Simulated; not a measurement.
# The self-interstitial O_i (8-fold void) in MgO (Fm-3m) at charge −2, part 2 of 2

How does the lattice of MgO (Fm-3m) respond to O_i (8-fold void) at charge −2, and which states lie at the filling edge? The model is a cell of 54 host atoms with 1 O put in.

Plane-wave PAW DFT, r2SCAN; relaxation and single points of a defect supercell at fixed charge in a uniform background.

So far: Starting point; Geometry, r2SCAN.

### 3. Single point on the relaxed structure

Level of this step: plane-wave PAW DFT, r2SCAN; single point of a charged defect supercell on the structure relaxed with r2SCAN; PAW set soft_1.

The relaxed structure is kept and the sampling changed to a 2×2×2 shifted mesh. This run also reports how far each state near the gap is spread, and the spin density at the nuclei.

The sampling is now a 2×2×2 shifted mesh.

The input, qm2_M2.point/input.yaml:

```yaml
crystal:
  checkpoint: "../qm2_M2.relax.run"
  host: checkpoint
total_charge: -2
basis:
  ecutwfc: 500
  xc_grid: 2
hamiltonian:
  xc: r2scan
  pseudopotentials: { kind: paw, paw: { folder: soft_1 } }
kpoints:
  mp_grid: { grid: [2, 2, 2], shift: [0.5, 0.5, 0.5] }
magnetization:
  spin_polarized: true
  initial_magnetization: 2
  spin_locking: { lock_magnetization: hard }
scf:
  occupations: { method: fermi_dirac, width: 0.01 }
  max_iter: 80
output:
  forces: true
  eigenvalues: true
  charged_corrections:
    epsilon: 3.24
    static_epsilon: 10.37
    defect_position: [0.25, 0.25, 0.916667]
  eigenstates: { localisation: true }
  populations: true
  efg: {}
  band_densities: [{ bands: [v1, v1] }, { bands: [c1, c1] }]
  write_density: true
  write_potential: true
  volumetric_format: npy
  elf: true
checkpoint:
  read: "../qm2_M2.relax.run"
  write: "../qm2_M2.point.run"
  compress: false
  write_wavefunctions: false
  write_every: 100000
```

On the command line:

```
$ dft run input.yaml --threads 4 --pin off --max-ram 15073MiB --backend cpu --events-out ev --progress --plain --runs-dir out
```

Numbers of over 12 decimals in the logs are rounded to 6 here.

Output:

```text
[...]
crystal.checkpoint: the structure is that of <dir>, a `relax` run, at its step 11: its result, under r2scan at a charge of -2 e; 55 atoms read, 0 with a starting moment; crystal.structure_sha256 for this input is
[...]
Crystal: 55 atoms, lattice volume = 502.776 Å³
Basis set: ecut = 500 eV, 12675 PW (Γ), exchange–correlation on 144×144×144 points (8 copies of the dense FFT grid, shifted against one another)
Bands: 276, of which v1, the nominal top of the filled ones, is band 220 counted from 1 (219 counted from 0)
Symmetry: 1 space group operations
[...]
k-points: 4 of 8 (time reversal used)
[...]
Stability of the state it starts from, as read at its close in the collinear treatment: not read, because the mixer in use, unlike msr1, does not test its closes by its own steps (another_mixer); its run was given moments
Starting moments: Σ|m| = 2 μB on 55 of 55 sites; this step starts from the density that it was given
[...]
SCF iter   8: F=-67991.101475 eV  HF=-67991.101475 eV  |F-HF|=6.43e-9  |Δ(HF+E_count)|=   2.67e-7  Δρ=2.68e-6 (↑2.54e-6 ↓2.68e-6)  dr2=9.62e-8  dr2_τ=1.41e-9  dr2_m=1.22e-9  M=2.000 μB ∫|m|=2.098 μB  ethr=2.27e-11  ⟨swp⟩=8.5  Hψ=13788  notcnv=0
SCF 1 converged in 8 iterations: F = -67991.101475 eV  dr2 = 9.62e-8
[...]
this state was not tested for a lower state beside it, because the mixer in use, unlike msr1, does not test its closes by its own steps (another_mixer; see scf.mixing.algorithm and scf.lower_state_search)
SCF converged after 8 iterations
Magnetization: 2.0000 μB (221.0000 up, 219.0000 down)
Absolute magnetization: 2.0979 μB (∫|ρ↑−ρ↓|, with the PAW one-centre terms)
[...]
Per-site moments (μB) at R_I (Å): [(0.00372719, 0.826321), (0.023462, 0.824814), (0.00395483, 0.824814), [... 52 left out ...]
Free energy (F): -67991.101475 eV
[...]
Internal energy: -67991.101475 eV  (E = F + TS)
E sigma→0 (E₀):  -67991.101475 eV
Fermi energy:    13.873764 (↑ 15.140719, ↓ 11.132683) eV
[...]
--- Forces (eV/Å), atoms counted from 1 ---
  atom   1  Mg     0.02477348     0.00074082    -0.02437453
  atom   2  O      0.01758322     0.00215275    -0.00183985
  [... 3 atoms left out ...]
  atom   6  O      0.02385208     0.02973779     0.02322920
  atom   7  Mg     0.03263566     0.01016764    -0.00369719
  [... 1 atom left out ...]
  atom   9  Mg     0.00330641    -0.02278814    -0.00227927
  [... 2 atoms left out ...]
  atom  12  O      0.01584473     0.09667961    -0.01128610
  [... 6 atoms left out ...]
  atom  19  Mg     0.00572335     0.02194980     0.00060977
  [... 4 atoms left out ...]
  atom  24  O      0.00867305    -0.00746037     0.00746170
  atom  25  Mg    -0.00778662     0.00156201    -0.01567036
  [... 3 atoms left out ...]
  atom  29  Mg     0.00141336     0.00216341     0.03264438
  [... 25 atoms left out ...]
  atom  55  O     -0.01466726    -0.09560180     0.00844325
  max |Σ_I F_I| component: 2.94e-2 eV/Å
--- PAW observables at the nuclei: V_zz in 10²¹ V/m², potentials from the cell's mean, atoms counted from 1 ---
  [... 2 lines on atoms farther from the defect left out ...]
  atom   2  O  V_zz =    -4.213023   η = 0.1921   by run symmetry: allowed
            electrostatic potential = -625.110310 V   contact ρ = 2153.882591 e/Å³   contact ρ_s (e/Å³): all electrons +0.663711, valence +0.675108
  [... 6 lines on atoms farther from the defect left out ...]
  atom   6  O  V_zz =    -3.912353   η = 0.1553   by run symmetry: allowed
[...]
atom   7  Mg V_zz =    -3.602271   η = 0.0474   by run symmetry: allowed
[...]
atom   9  Mg V_zz =    -0.365888   η = 0.2404   by run symmetry: allowed
[...]
atom  12  O  V_zz =   +10.431100   η = 0.0151   by run symmetry: allowed
[...]
atom  19  Mg V_zz =    +0.394577   η = 0.2732   by run symmetry: allowed
[...]
atom  24  O  V_zz =    -4.165910   η = 0.1894   by run symmetry: allowed
[...]
atom  25  Mg V_zz =    -3.758600   η = 0.0346   by run symmetry: allowed
[...]
atom  29  Mg V_zz =    -3.553620   η = 0.0493   by run symmetry: allowed
[...]
atom  55  O  V_zz =   +10.466567   η = 0.0151   by run symmetry: allowed
[...]
--- Charged-cell corrections in eV (Makov–Payne, q = -2.000 e, ε = 3.240 of the electrons, 10.370 with the ions) ---
[...]
E_corr1          = +3.228629  (monopole, q²α_M/2εL)
  F Makov-Payne    = n/a  (the rows are of the electrons' constant alone; dft place-levels tells what screens the charge)
[...]
--- Band table (eV; the first three rows and the last of 8) ---
[...]
[... further k-points left out ...]
--- Löwdin populations: 55 sites ---
  site symbol       q [e]    m [muB]
     0     Mg      8.4549     0.0170
     1      O      7.4392     0.0257
  [... 3 atoms left out ...]
     5      O      7.4410     0.0229
     6     Mg      8.4447     0.0135
  [... 1 atom left out ...]
     8     Mg      8.4627     0.0230
  [... 2 atoms left out ...]
    11      O      7.1713     0.4826
  [... 6 atoms left out ...]
    18     Mg      8.4540     0.0143
  [... 4 atoms left out ...]
    23      O      7.4397     0.0250
    24     Mg      8.4447     0.0136
  [... 3 atoms left out ...]
    28     Mg      8.4448     0.0135
  [... 25 atoms left out ...]
    54      O      7.1713     0.4826
  spilling = 0.008734 (of n_electrons = 440.000000)
--- Band densities, each state counted as filled ---
  window                                       electrons  max residual (eV)  cut levels
  bands: [v1, v1]                    1.000000 + 1.000000             4.4e-5           0
  bands: [c1, c1]                    1.000000 + 1.000000             2.7e-5           0
```

Run time: 2.6 min. Hardware: 4 threads of Arm Neoverse V1, shared host; peak memory 3.9 GiB; 10 min of CPU time.

Reading the cycles: dr2 is the Hartree energy of the density residual (eV), the measure of convergence; HF is the Harris–Foulkes estimate of the energy, which meets the free energy F at convergence.

Under r2SCAN at a 2×2×2 shifted mesh the largest force component on this structure is 0.10 eV/Å.

From eigenstates.tsv, first k-point; energies on the run's zero. The participation number counts the atoms that a state is spread over, of 55; bands count from 0.

```csv
spin,band,energy (eV),occupation,participation,largest share on,share
down,213,7.655,1.00,18.9,O6,0.11
down,214,7.948,1.00,10.5,O12,0.18
down,215,8.169,1.00,9.1,O12,0.19
down,216,8.451,1.00,7.8,O16,0.16
down,217,8.791,1.00,4.1,O55,0.35
down,218,8.954,1.00,4.8,O55,0.29
down,219,13.039,0.00,3.0,O12,0.40
down,220,13.997,0.00,52.9,O26,0.02
down,221,15.884,0.00,52.2,O26,0.03
down,222,16.530,0.00,46.7,O28,0.04
down,223,16.556,0.00,45.7,O20,0.05
up,215,7.940,1.00,12.5,O12,0.12
up,216,8.302,1.00,7.7,O16,0.17
up,217,8.461,1.00,4.4,O55,0.33
up,218,8.660,1.00,5.2,O55,0.26
up,219,10.747,1.00,3.2,O12,0.39
up,220,13.890,1.00,52.7,O26,0.02
up,221,15.787,0.00,52.1,O26,0.03
up,222,16.427,0.00,46.4,O28,0.04
up,223,16.447,0.00,45.8,O20,0.05
up,224,16.520,0.00,49.7,O48,0.03
up,225,16.613,0.00,48.2,O28,0.04
```

Under r2SCAN at the first k-point of a 2×2×2 shifted mesh, the highest filled state is spin up, spread over 53 of 55 atoms, and the lowest empty one, 0.85 eV below it, is spin down, spread over 3 of 55 atoms.

Löwdin populations of the atoms near the centre, and their excess over far atoms of the same element, which can also hold differences between inequivalent host sites (the log counts sites from 0):

```csv
atom,distance from the centre (Å),electrons,excess
O55,0.86,7.171,-0.270
Mg19,1.77,8.454,-0.008
Mg7,1.87,8.445,-0.017
Mg29,1.88,8.445,-0.017
Mg25,1.91,8.445,-0.017
O6,1.96,7.441,0.000
O2,1.96,7.439,-0.002
O24,1.97,7.440,-0.001
```

The largest moments in the atoms' spheres: O12 0.42, O55 0.42, O2 0.02, O16 0.02, O24 0.02, O54 0.02 μB.

Isotropic hyperfine couplings from the contact spin densities (Fermi contact term with core polarisation, no dipolar part), the largest:

```csv
atom,isotope,distance from the centre (Å),contact spin density (e/Å³),A (MHz)
O12,17O,2.72,1.71,-76.7
O55,17O,0.86,1.70,-76.4
O26,17O,5.45,1.24,-55.8
O46,17O,5.45,1.24,-55.8
O52,17O,5.46,1.07,-48.2
O20,17O,3.53,1.07,-48.2
O34,17O,5.46,1.07,-48.0
O38,17O,3.51,1.07,-48.0
O50,17O,5.45,1.07,-48.0
O22,17O,3.52,1.07,-48.0
```

Spin density in the bc plane at fractional x = 0.250, through the centre, with atoms of O within 0.45 Å of it.

Values in e/Å³, 13 rows by 16 columns, each cell a mean:
```
 0.00  0.00  0.01  0.04  0.13  0.07  0.00  0.00  0.00  0.00  0.00  0.00  0.00  0.00  0.00  0.00
 0.00  0.00  0.00  0.02  0.17  0.36  0.21  0.03  0.00  0.00  0.00  0.00  0.00  0.00  0.00  0.00
 0.00  0.00  0.00  0.00  0.01  0.01  0.11  0.04  0.00  0.01  0.00  0.00  0.00  0.00  0.00  0.00
 0.00  0.00  0.00  0.00  0.00  0.00  0.00  0.00  0.00  0.01 -0.01  0.00  0.00  0.00  0.00  0.00
 0.00  0.00  0.00  0.00  0.00  0.00  0.00  0.00  0.00  0.00  0.00  0.00  0.00  0.00  0.00  0.00
 0.00  0.00  0.00  0.00  0.00  0.00  0.00  0.00  0.00  0.00  0.00  0.00  0.00  0.00  0.00  0.00
 0.00  0.00  0.00  0.00  0.00  0.00  0.00  0.00  0.00  0.00  0.00  0.00  0.00  0.00  0.00  0.00
 0.00  0.00  0.00  0.00  0.00  0.00  0.00  0.00  0.00  0.00  0.00  0.00  0.00  0.00  0.00  0.00
 0.00  0.00  0.00  0.00  0.00  0.00  0.00  0.00  0.00  0.00  0.00  0.00  0.00  0.00  0.00  0.00
 0.00  0.00  0.00  0.00  0.00  0.00  0.00  0.00  0.00  0.00  0.00  0.00  0.00  0.00  0.00  0.00
 0.00  0.00  0.00  0.00  0.00  0.00  0.00  0.00  0.00  0.00  0.00  0.00  0.00  0.00  0.00  0.00
 0.00  0.00  0.00  0.00  0.00  0.00  0.00  0.00  0.00  0.00  0.00  0.00  0.00  0.00  0.00  0.00
 0.00  0.00  0.00  0.01  0.01  0.00  0.00  0.00  0.00  0.00  0.00  0.00  0.00  0.00  0.00  0.00
```
Columns run along b (8.9 Å), rows up along c (8.9 Å). Atoms in or near the plane, at fractional coordinates: O at (0.37, 0.88).

Valence density in the bc plane at fractional x = 0.250, through the centre, with atoms of O within 0.45 Å of it. It is the smooth field of the valence electrons, not physical close to the nuclei.

Ten steps, logarithmic in the rise over the least value, from '_' (0.1 e/Å³) to '@' (5.2 e/Å³), each cell a mean:
```
--==--....::==++++==--..________..--==--....____..
::----::..::++##%%##++::________..::--==--::____..
--==++==--::==##@@@@##==::..____..--==**++==::....
--++****++----**@@@@%%++--::::....::++####**==::..
--++**##**==::==**%%##++----==--::::==**####++--::
--==++****++--::==++++==----======----==****++==--
**++--==++==----====--::::--==++++++--::======--==
****--::::::::::++++::..__..::--==++==::..::::::--
--==--..........::----..____....::----::..__......
::------..______::------::______..::::::::..____..
--==++++==::____::==++++==::____..::======--..__..
::++**##**==::..::==**##**==::__..--++****++--....
::==**####++--..::--++####**==::..::==**####++--..
----++****++==------==******==--------++####**==--
**++--==++==--==****----======--++**==--++++++====
****--::::::::::++**==::::::::::==##**------------
--==--..........::==--::..........--==::..........
--====--::______::------::..____..::----::..____..
--++**++==::____::==++++==::..__..--++++==--..__..
--++####**--....::==**##**==::....--++####++--....
::==**##**==::..::--++####**==::..--++####**==::..
----==++++==--::----==******==--------++****++--::
**++----==--::--====----======--++**==--======--==
**##==::::::::--====::..::::::::==****::::::::::::
```
Columns run along b (8.9 Å), rows up along c (8.9 Å). Atoms in or near the plane, at fractional coordinates: O at (0.37, 0.88).

Electrostatic potential energy in the bc plane at fractional x = 0.250, through the centre, with atoms of O within 0.45 Å of it. With pseudopotentials it is smooth inside the atoms' cores, unlike the true potential.

Values in eV, 13 rows by 16 columns, each cell a mean:
```
  2  -1   7  12   7  -3   4   9  12  12   8   1   4  10  12  10
 11   7   9  12   4 -18 -12  10  12  12  12  11   4   6  12  12
  7   2  -3  10   9   0  -6  10  12  11   8  10   3  -7   7   6
-14   2   9  10   5  -8   2  11  12  10   0  -5   7  10   9  -2
 -5  -2   8  11   9  -1  -3   7  12  12   7  -2   3   9  11   7
 10   8   9  11  11  10   8   9  12  12  12  11   9  11  11  11
 10   3  -6   8   9   9   8  -6   5  10   9  11   1  -1   9   8
 -7   5   4   8   4  -8   1   6   6   7  -5  -4   5   0   7  -1
-13  -4   9  11   7  -9 -11   6  11  10  -2 -14   0  10  11   4
  8   6   9  11  11   9   6   8  11  11  10   6   7  10  12  11
 11   1   0  11  10  10   8  -2   8  11  10  11   0   5  11  11
  1   6   4  10   6   0   6   0   3   8   0   4   4   1   9   3
-17  -7   9  12   8  -6  -3   8  11   9  -7 -16   2  11  11   1
```
Columns run along b (8.9 Å; values clipped at the 3rd and 97th percentile), rows up along c (8.9 Å). Atoms in or near the plane, at fractional coordinates: O at (0.37, 0.88).

From the caveats of place-levels on the r2SCAN run of this state at a 2×2×2 shifted mesh, each cut to its opening words:

- charge −2 (2 μB): it parts from the run at its places by a charge that spreads by about 2.1 Å along one vector (1.3 Å or more is wide), by its potential at epsilon 3.24, taken [...]
- charge −2 (2 μB): its alignment with the host at atomic sites is doubtful: a part of the defect, O at [0.1257, 0.6230, 0.7896], stands 2.72 Å off the defect's place or the [...]
- charge −2 (2 μB): its alignment with the host at atomic sites is doubtful: the mean over the far sites moves by +0.1949 eV from their farther parts to their nearer, more than [...]
- charge −2 (2 μB): its displacements don't fall off away from the defect: farther atoms stand 0.038 Å off the host's places
- charge −2 (2 μB): its moments are held at its close (magnetization.spin_locking), by a field of 0.938 eV a Bohr magneton, and its energy and levels are of the state that this [...]
- charge −2 (2 μB): flagged: stability check not made

### 4. Results

```yaml
charge: −2
total_moment: 2.00 μB, locked in the input
energy_over_the_lowest_state_of_this_charge_uncorrected: 3.12 eV
energy_gained_in_the_first_finished_relaxation_of_this_state_as_set_up: 7.57 eV, from the start as set up
largest_displacement_from_the_places_given_at_the_start: 0.90 Å
neighbours_of_o55: Mg 1.83, Mg 1.84, Mg 1.85, O 1.86, O 2.41, O 2.42, O 2.44 Å
correction_by_place_levels_image_charge_and_alignment_r2scan: 0.55 eV
highest_filled_state_at_the_first_k_point: spin up, spread over 53 of 55 atoms
lowest_empty_state_at_the_first_k_point: 0.85 eV below it, spin down, spread over 3 of 55 atoms
largest_moment_in_an_atom_s_sphere: 0.42 μB on O12; 1 other comes within a tenth of that
largest_contact_hyperfine_coupling: -77 MHz (17O, O12)
```

**Reading.** At charge −2 the cell relaxes by 7.57 eV from its start (a figure that depends in part on that start) in its first finished relaxation; after the last one (r2SCAN) atoms stand up to 0.90 Å from the places given at the start; at the first k-point the highest filled state is spread over 53 of 55 atoms and the lowest empty one lies 0.85 eV below it. place-levels (r2SCAN) holds charge −2 at 0 μB (lowest) and 2 μB (2.74 eV over the lowest), and puts (−1/−2) at 4.62 eV above the valence top, with a gap of 5.68 eV. Another run of this charge, with another spin or start, lies 3.12 eV lower under r2SCAN at a 2×2×2 shifted mesh, so this is not the ground state. The energy fell by 7.571 eV from the randomly displaced start; against the sites as typed, O12 ends farthest off, by 0.90 Å, once the mean shift is taken out. O55 ends 0.86 Å from where it was put, so the defect's name tells the start alone. Limits: the images are only 8.9 Å apart; r2SCAN makes the gap too small and tends to spread out bound carriers.

[Logs are printed without paths, hosts, clocks, repeated set-up lines and the standing remarks that a program may print on its own settings, such as how far it seeks lower states.]

[Hosts, paths, dates, database ids (printed as entryN), source tags and the programs' standing remarks are cut or masked in the printed files.]

[A defect's name tells the site on which it was built; relaxed atoms can leave that site.]

[For some hosts the program warned that the k-mesh of the response run may be too coarse for force constants and the static dielectric constant; such warnings are not shown here.]
